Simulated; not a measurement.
# Cu2O (Cuprite): band gap by G0W0 on LDA, part 2 of 2

How far does one-shot GW move the LDA gap of Cu2O (Cuprite)?

LDA, then G0W0 on it, plane waves, PAW. Known limits of the many-body steps: finite bands, screening cutoff and k mesh; no spin-orbit coupling in G0W0; d shells not analysed.

So far. Step 2 (The LDA band structure): Over mesh and path the gap is 0.538 eV, direct, at k = Γ. The pressure in this cell is -8 GPa; the cell is kept.

The database entry behind the starting cell differs from later determinations by our own check (0.1 to 0.3 % short, probably kX units), so it need not match the best structure at ambient conditions.

In doubt: one-shot GW on d or f shells is unsure (step 3), so the values of those runs are not to be relied on; masses and optical values from hybrid runs of this build are listed as unsure (in some of the runs), which bears on the screening that GW takes from such a start.

## Step 3: The quasiparticle correction

G0W0 replaces the xc potential by a self-energy built once from the orbitals of the start. Levels are corrected in the window of bands that the input names, at points of the mesh.

This step: G0W0 on LDA, plane waves, PAW.

input.yaml reads:

```yaml
crystal:
  lattice:
    - [4.26, 0.0, 0.0]
    - [0.0, 4.26, 0.0]
    - [0.0, 0.0, 4.26]
  atoms:
    - { symbol: Cu, position: [0.25, 0.25, 0.25] }
    - { symbol: Cu, position: [0.25, 0.75, 0.75] }
    - { symbol: Cu, position: [0.75, 0.75, 0.25] }
    - { symbol: Cu, position: [0.75, 0.25, 0.75] }
    - { symbol: O, position: [0.0, 0.0, 0.0] }
    - { symbol: O, position: [0.5, 0.5, 0.5] }
kpoints:
  mp_grid: { grid: [4, 4, 4] }
hamiltonian:
  xc: lda
scf:
  occupations: { method: fixed }
gw:
  n_empty_bands: 612
  ecut_chi: 230.0
  qp_bands: [v2, c2]
  qp_kpoints: band_edges
  screening: { model: contour_deformation }
```

Started as:

```
> dft run input.yaml --threads 3 --pin off --max-ram 92160MiB --backend cuda --events-out ev --progress --plain --runs-dir out --devices 1 --max-vram 13GiB  # rebuilt from the run's record
```

Numbers of over 12 decimals in the logs are rounded to 6 here.

Output:

```text
GPUs: using 1 of 1 available (devices: 1).
[...]
GPU FFT provider: cuFFT
GPU libraries: cuBLAS 13.8.2, cuFFT 12.4.0, cuSOLVER 12.3.4
Crystal: 6 atoms, lattice volume = 77.309 Å³
Basis set: ecut = 420 eV, 1503 PW (Γ)
Bands: 53, of which v1, the nominal top of the filled ones, is band 44 counted from 1 (43 counted from 0)
Symmetry: 48 space group operations
[...]
k-points: 10 of 64
[...]
GPU buffer pool allocated for 27000 grid points (all kernels)
[...]
SCF iter   1: F=—  HF=-27330.521978 eV  |F-HF|=—  |Δ(HF+E_count)|=         —  Δρ=2.32e-2  dr2=2.48e-1  ethr=1.77e-3  ⟨swp⟩=4.8  Hψ=1717  notcnv=0  defer=61
[...]
SCF iter   8: F=-27330.460432 eV  HF=-27330.460432 eV  |F-HF|=3.14e-9  |Δ(HF+E_count)|=   6.67e-8  Δρ=3.90e-6  dr2=1.09e-8  ethr=1.14e-10  ⟨swp⟩=8.2  Hψ=1678  notcnv=0
SCF 1 converged in 8 iterations: F = -27330.460432 eV  dr2 = 1.09e-8
[...]
NSCF: frozen V_eff on 10 k-points
the band table was solved once the SCF had ended and its energy, with any forces and stress, was formed, with the checks that follow a solve (1875 applications of the Hamiltonian). They found nothing against the state; the energy, forces and stress were not computed again (output.eigenvalues in the input reference)
[...]
G₀W₀ screening: q 1/10
[... further progress lines ...]
SCF converged after 8 iterations
Free energy (F): -27330.460432 eV
[...]
Internal energy: -27330.460432 eV  (E = F + TS)
E sigma→0 (E₀):  -27330.460432 eV
Fermi energy:    10.541235 eV
[...]
--- Band table (eV; the first three rows and the last of 10) ---
  k-point 0: bands = [... 40 lower, 8.9894, 10.5412, 10.5412, 10.5412, 11.0787, 11.7399, 11.7399, 18.3858, ... 5 higher]
  k-point 1: bands = [... 40 lower, 8.9992, 9.1719, 10.3877, 10.3877, 11.6062, 12.6618, 13.1196, 17.4903, ... 5 higher]
  k-point 2: bands = [... 40 lower, 9.3586, 9.3586, 10.1325, 10.1325, 12.7987, 12.7987, 14.7433, 14.7433, ... 5 higher]
  k-point 9: bands = [... 40 lower, 9.5258, 9.9741, 9.9741, 9.9741, 12.9559, 12.9559, 12.9559, 15.3829, ... 5 higher]
--- G₀W₀: contour deformation, 8 samples at zero and on the imaginary axis and 2 off it, 64 q-points, 612 empty bands' worth ---
  eigenvalues of the whole cell's RPA ε∞ on this k-mesh (on a slab, of 1 + 4πα/V) = 11.3348, 11.3348, 11.3348; static W/v taken at q = 0 is 0.088224
  gw.qp_kpoints: band_edges: 8 of 10 stored k-points solved, in 1 pass; an edge of the gap read off the rows below is read off those points alone
    valence top: of the k-points left out ik 4 came nearest to being solved in a further pass, in band 43 (counted from 1, as in the quasiparticle table): it holds the edge there only if its correction is more favourable than any solved in that band by at least 0.369 eV; those differ by 0.236 eV
    conduction bottom: of the k-points left out ik 4 came nearest to being solved in a further pass, in band 46 (counted from 1, as in the quasiparticle table): it holds the edge there only if its correction is more favourable than any solved in that band by at least 1.204 eV; those differ by 0.344 eV
    ik  band        ε_KS         Σx   Σc(E_QP)       V_xc       Z   E_QP_lin       E_QP  E_QP is
     0    43     10.5412   -41.0392     6.2310   -34.7248  0.6560    10.4576    10.4579  root
     0    44     10.5412   -41.0392     6.2310   -34.7248  0.6560    10.4576    10.4579  root
     0    45     11.0787   -31.0390    -1.6250   -33.4256  0.6722    11.8564    11.8404  root
     0    46     11.7399    -6.9296    -3.6381   -10.8428  0.7699    12.0170    12.0149  root
     1    43     10.3877   -40.7790     6.2176   -34.4873  0.6527    10.3134    10.3136  root
     1    44     10.3877   -40.7790     6.2176   -34.4873  0.6527    10.3134    10.3136  root
     1    45     11.6062   -28.2349    -2.1662   -31.1167  0.6802    12.3383    12.3217  root
     1    46     12.6618   -10.1361    -3.3423   -13.7890  0.7556    12.9753    12.9723  root
     2    43     10.1325   -40.2778     6.0456   -34.1925  0.6465    10.0927    10.0928  root
     2    44     10.1325   -40.2778     6.0456   -34.1925  0.6465    10.0927    10.0928  root
     2    45     12.7987   -23.9170    -2.9527   -27.4888  0.6804    13.4344    13.4177  root
     2    46     12.7987   -23.9170    -2.9527   -27.4888  0.6804    13.4344    13.4177  root
     3    43      9.9631   -40.4160     6.6064   -33.7108  0.6451     9.8638     9.8643  root
     3    44     10.2535   -40.3775     6.1746   -34.1350  0.6499    10.1855    10.1856  root
     3    45     12.0080   -26.1544    -2.4709   -29.2952  0.6852    12.6936    12.6779  root
     3    46     13.0644   -15.2413    -3.2366   -18.9174  0.7254    13.5113    13.5040  root
     5    43      9.8747   -40.4227     6.4754   -33.8755  0.6402     9.8027     9.8030  root
     5    44      9.8747   -40.4227     6.4754   -33.8755  0.6402     9.8027     9.8030  root
     5    45     12.4338   -17.5989    -3.1054   -21.2267  0.7250    12.9692    12.9562  root
     5    46     12.4338   -17.5989    -3.1054   -21.2267  0.7250    12.9692    12.9562  root
     6    43      9.6818   -41.1111     7.1931   -33.7920  0.6355     9.5550     9.5558  root
     6    44     10.0598   -41.5818     6.3921   -35.1629  0.6419    10.0330    10.0330  root
     6    45     12.3983   -24.3982    -2.7320   -27.7583  0.6871    13.0416    13.0264  root
     6    46     13.6752   -15.4865    -3.5297   -19.4677  0.7102    14.1354    14.1268  root
     8    43      9.6605   -43.3914     6.4350   -37.0543  0.6212     9.7580     9.7584  root
     8    44      9.9437   -40.9638     6.9019   -33.9319  0.6439     9.8128     9.8136  root
     8    45     12.2929   -11.6692    -3.5959   -15.6886  0.7473    12.7226    12.7164  root
     8    46     13.8110   -14.1839    -3.8281   -18.4610  0.7083    14.2686    14.2600  root
     9    43      9.9741   -41.5416     7.0747   -34.3285  0.6440     9.8347     9.8356  root
     9    44      9.9741   -41.5416     7.0747   -34.3285  0.6440     9.8347     9.8356  root
     9    45     12.9559    -9.2536    -3.9465   -13.5911  0.7465    13.3524    13.3470  root
     9    46     12.9559    -9.2536    -3.9465   -13.5911  0.7465    13.3524    13.3470  root
```

It took 40 s on 1 × NVIDIA H100 80GB HBM3 (shared by 6 runs) with 3 threads of AMD EPYC 7R13 (Zen 3), shared host; peak memory 2 GiB.

This step gave:

| Item | Value |
| --- | --- |
| bands summed | 656 |
| RPA ε∞ on this mesh (eigenvalues) | 11.33, 11.33, 11.33 |
| plane waves in the screening matrix | 619 |
| q-points in the mesh | 64 |
| G0W0 gap over the corrected points | 1.383 eV |
| k of the valence top | 0, 0, 0 |
| k of the conduction bottom | 0, 0, 0 |
| starting gap on the mesh | 0.5375 eV |
| Z at the valence top | 0.6560 |
| Z at the conduction bottom | 0.6722 |
| least direct G0W0 gap over the corrected points | 1.383 eV |

Over 8 of 10 irreducible mesh points the G0W0 gap is 1.383 eV, direct, at k = Γ. The LDA gap of this run on the mesh is 0.538 eV. The two states that bound the G0W0 gap lie that far apart at the start, so the correction of the gap is 1.383 − 0.538 = +0.845 eV. The start of this run differs from the step before in mesh (6×6×6 and 4×4×4).

Labels follow the order of the start: v1 is the top filled band, c1 the lowest empty one; levels that stay degenerate share a row, the window can cut a multiplet, doubted levels are not marked in this list, bands outside the window were not corrected, and the list may be a part of the corrected levels. Levels before and after the correction, in eV, zero at the valence-band top of each column:

|  | conduction bottom | valence top |
| --- | --- | --- |
| Kohn-Sham | 0.54 | 0.00 |
| G0W0 | 1.38 | 0.00 |

|  | level | occupation | energy (eV) |
| --- | --- | --- | --- |
| Kohn-Sham | Γ v2-v1 | 2 | 0.000 |
| Kohn-Sham | Γ c1 | 0 | 0.538 |
| Kohn-Sham | Γ c2 | 0 | 1.199 |
| G0W0 | Γ v2-v1 | 2 | 0.000 |
| G0W0 | Γ c1 | 0 | 1.383 |
| G0W0 | Γ c2 | 0 | 1.557 |

The parts of the quasiparticle energy for the two states that bound the G0W0 gap, in eV on the run's own scale (QP = start + Σx + Σc − Vxc, with Σc at the quasiparticle energy):

| edge | k | band | start | Σx | Σc | Vxc | Z | QP |
| --- | --- | --- | --- | --- | --- | --- | --- | --- |
| valence top | Γ | 43 | 10.541 | −41.039 | 6.231 | −34.725 | 0.656 | 10.458 |
| conduction bottom | Γ | 45 | 11.079 | −31.039 | −1.625 | −33.426 | 0.672 | 11.840 |

## Step 4: Side by side

Each gap is the least one over the points named; times are wall times on shared hosts, not benchmarks. A G0W0 time includes the run's own self-consistent start. Rows marked * are further runs, not shown as steps, whose inputs differ from the G0W0 step on the same start in the columns given; solver thresholds can differ too.

| level | mesh | files, cutoff | bands summed, screening | points | gap (eV) | valence top | conduction bottom | least direct gap (eV) | time |
| --- | --- | --- | --- | --- | --- | --- | --- | --- | --- |
| LDA | 6×6×6 | soft_2 PAW, 420 eV | - | mesh and path | 0.538 | Γ | Γ | 0.538 | 4.5 s |
| G0W0@LDA* | 4×4×4 | soft_2 PAW, 420 eV | 144, 69 eV | 8 of 10 irreducible mesh points | 1.425 | Γ | Γ | 1.425 | 15 s |
| G0W0@LDA* | 4×4×4 | soft_2 PAW, 420 eV | 328, 138 eV | 8 of 10 irreducible mesh points | 1.380 | Γ | Γ | 1.380 | 19 s |
| G0W0@LDA | 4×4×4 | soft_2 PAW, 420 eV | 656, 230 eV | 8 of 10 irreducible mesh points | 1.383 | Γ | Γ | 1.383 | 40 s |
| G0W0@LDA* | 4×4×4 | soft_2 PAW, 420 eV | 656, 230 eV, plasmon pole | 8 of 10 irreducible mesh points | 1.293 | Γ | Γ | 1.293 | 25 s |

## Step 5: What came out

| Quantity | Value |
| --- | --- |
| LDA gap over mesh and path | 0.538 eV, direct, at k = Γ |
| G0W0@LDA gap over 8 of 10 irreducible mesh points | 1.383 eV, direct, at k = Γ |
| GW settings | 4×4×4 mesh, 612 empty bands, screening to 230 eV |
| known limits | finite bands, screening cutoff and k mesh; no spin-orbit coupling in G0W0; d shells not analysed |

**Reading.** Over 8 of 10 irreducible mesh points the G0W0 gap is 1.383 eV, direct, at k = Γ. The LDA gap of this run on the mesh is 0.538 eV. The two states that bound the G0W0 gap lie that far apart at the start, so the correction of the gap is 1.383 − 0.538 = +0.845 eV. The valence state moves by 10.458 − 10.541 = −0.083 eV and the conduction state by 11.840 − 11.079 = +0.761 eV, on the run's own scale; how far single levels stand from their limit in bands is not shown. Both edges that LDA shows over mesh and path lie at k points where levels were corrected. Levels at other points were not corrected, so a lower G0W0 gap elsewhere in the zone is not ruled out. From 144 bands and 69 eV to 656 bands and 230 eV the gap moves by 1.383 − 1.425 = −0.042 eV (rung by rung 1.425, 1.380, 1.383 eV); bands and screening cutoff rise together, so their parts are not told apart. The gap turns back along the series (1.425, 1.380, 1.383 eV), so no line is drawn and the limit is not known. With the plasmon pole model in place of the contour deformation model and all else as in the G0W0@LDA row with 656 bands, the gap differs by 1.293 − 1.383 = −0.090 eV. G0W0 on other starts in this series, not shown as steps and not all at these settings: 1.375 eV on r2SCAN (4×4×4, soft_2 PAW, 656 bands, 230 eV) and 1.913 eV on HSE06 (4×4×4, soft_2 PAW, 656 bands, 230 eV). The G0W0 runs are scalar-relativistic. One-shot GW is known to converge slowly in bands for compounds with shallow d shells. The cell holds Cu; the filling of the d shell and its place against the gap were not analysed here. No pair of G0W0 runs that differ in the mesh alone is shown (4×4×4 is a supercell whose nearest images lie 17 Å apart), so the error from the mesh is not known here. G0W0@LDA runs of this series with other atomic data on the same mesh, not shown as steps, give 1.402 eV (hard PAW, 930 eV, 951 bands, screening to 299 eV); where bands and cutoffs differ too, the part of the files is not isolated.

[Paths, hosts, dates, memory and timing lines, banners, echoed tables and standing remarks are left out of the program output.]

[Logs are printed without paths, hosts, clocks, repeated set-up lines and the standing remarks that a program may print on its own settings, such as how far it seeks lower states.]

[Runs of the session that timed out or met a known fault of the program may be left out.]

[Cells called generated may have been cut or substituted from an entry of the Crystallography Open Database or the Materials Project.]

[Hosts, paths, dates, database ids (printed as entryN), source tags and the programs' standing remarks are cut or masked in the printed files.]

[Where an RPA ε∞ is given, it is that of the G0W0 mesh and is not shown converged in it. Names of k-points follow the symmetry that the program found, which can be lower than the space group named. Band edges on a path are those of the sampled points; other points can move an edge, and change direct to indirect where valleys lie close.]

[Hybrid gaps are those of their k-mesh and are not shown converged in it.]
